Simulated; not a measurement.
## Optical response of PtS2: ground state and bands

DFT, LDA, plane-wave PAW, default files, scalar-relativistic, ground state.

First the ground state: is it a metal or has it a gap?

input.yaml

```yaml
crystal:
  lattice:
    - [3.5432, 0.0, 0.0]
    - [-1.7716, 3.0685012107, 0.0]
    - [0.0, 0.0, 5.0388]
  atoms:
    - { symbol: Pt, position: [0.0, 0.0, 0.0] }
    - { symbol: S, position: [0.6666666667, 0.3333333333, 0.773] }
    - { symbol: S, position: [0.3333333333, 0.6666666667, 0.227] }
kpoints:
  mp_grid: { grid: [8, 8, 5] }
  band_path:
    path:
      - [[0.0, 0.0, 0.0], [0.5, 0.0, 0.0], [0.33333333, 0.33333333, 0.0], [0.0, 0.0, 0.0], [0.0, 0.0, 0.5], [0.5, 0.0, 0.5], [0.33333333, 0.33333333, 0.5], [0.0, 0.0, 0.5]]
      - [[0.5, 0.0, 0.5], [0.5, 0.0, 0.0]]
      - [[0.33333333, 0.33333333, 0.0], [0.33333333, 0.33333333, 0.5]]
    npoints: 5
scf:
  occupations: { method: fermi_dirac, width: 0.05 }
  n_extra_bands: 7
hamiltonian:
  xc: lda
  pseudopotentials: { kind: paw }
output:
  forces: true
  stress: true
  populations: true
  write_bands: true
```

Started as:

```sh
$ dft run input.yaml --threads 4 --pin off --max-ram 8192MiB --backend cpu --events-out ev --progress --plain --runs-dir out
```

Q: Predict the electronic bands.

The 30 valence electrons fill 15 bands exactly, which allows a gap.

This step gave:

* volume: 54.78 Å³
* gap on the path: 0.9436 eV
* least direct gap on the path: 1.466 eV

The electronic bands at the labelled points (eV, zero at the Fermi level; v1 is the highest filled band, c1 the lowest empty one):

| point | v4 | v3 | v2 | v1 | c1 | c2 | c3 | c4 |
| --- | --- | --- | --- | --- | --- | --- | --- | --- |
| Γ | -2.22 | -1.54 | -1.54 | -0.54 | 2.02 | 2.02 | 4.21 | 5.07 |
| 0.40 of the way | -3.27 | -1.74 | -1.70 | -0.70 | 1.00 | 1.83 | 5.18 | 6.58 |
| M | -3.76 | -3.67 | -3.44 | -2.77 | 1.29 | 2.41 | 4.96 | 5.91 |
| 0.40 of the way | -3.75 | -3.62 | -3.00 | -1.96 | 1.06 | 1.59 | 5.09 | 6.96 |
| K | -4.12 | -3.12 | -1.90 | -1.90 | 0.54 | 0.54 | 5.11 | 7.43 |
| 0.40 of the way | -3.66 | -2.79 | -2.45 | -0.78 | 0.69 | 1.55 | 5.45 | 7.07 |
| Γ | -2.22 | -1.54 | -1.54 | -0.54 | 2.02 | 2.02 | 4.21 | 5.07 |
| 0.40 of the way | -2.38 | -1.61 | -1.61 | -0.88 | 2.18 | 2.18 | 4.32 | 5.71 |
| A | -2.98 | -1.73 | -1.73 | -1.31 | 2.50 | 2.50 | 4.89 | 6.72 |
| 0.40 of the way | -3.19 | -1.96 | -1.62 | -0.81 | 0.79 | 1.71 | 5.26 | 6.72 |
| L | -3.71 | -3.52 | -3.16 | -1.76 | 1.64 | 1.88 | 4.82 | 4.89 |
| 0.40 of the way | -3.77 | -3.76 | -2.48 | -1.99 | 1.47 | 1.99 | 5.24 | 5.59 |
| H | -4.03 | -3.98 | -2.30 | -2.30 | 1.77 | 1.77 | 6.73 | 7.23 |
| 0.60 of the way | -3.33 | -1.83 | -1.57 | -0.96 | 0.54 | 1.49 | 5.94 | 6.45 |
| A | -2.98 | -1.73 | -1.73 | -1.31 | 2.50 | 2.50 | 4.89 | 6.72 |
| jump to L | -3.71 | -3.52 | -3.16 | -1.76 | 1.64 | 1.88 | 4.82 | 4.89 |
| 0.40 of the way | -3.71 | -3.62 | -3.22 | -2.13 | 1.80 | 1.89 | 4.36 | 5.42 |
| M | -3.76 | -3.67 | -3.44 | -2.77 | 1.29 | 2.41 | 4.96 | 5.91 |
| jump to K | -4.12 | -3.12 | -1.90 | -1.90 | 0.54 | 0.54 | 5.11 | 7.43 |
| 0.60 of the way | -4.09 | -3.65 | -2.18 | -2.18 | 1.33 | 1.33 | 6.08 | 7.35 |
| H | -4.03 | -3.98 | -2.30 | -2.30 | 1.77 | 1.77 | 6.73 | 7.23 |

The run (SCF and bands, LDA, PtS2, 3 atoms, k-mesh 8×8×5, cutoff 420 eV) took 2.4 s on 4 threads of AMD EPYC (Zen 3), shared host.

[Logs are printed without paths, hosts, clocks, repeated set-up lines and the standing remarks that a program may print on its own settings, such as how far it seeks lower states.]

[Hosts, paths, dates, database ids (printed as entryN), source tags and the programs' standing remarks are cut or masked in the printed files.]
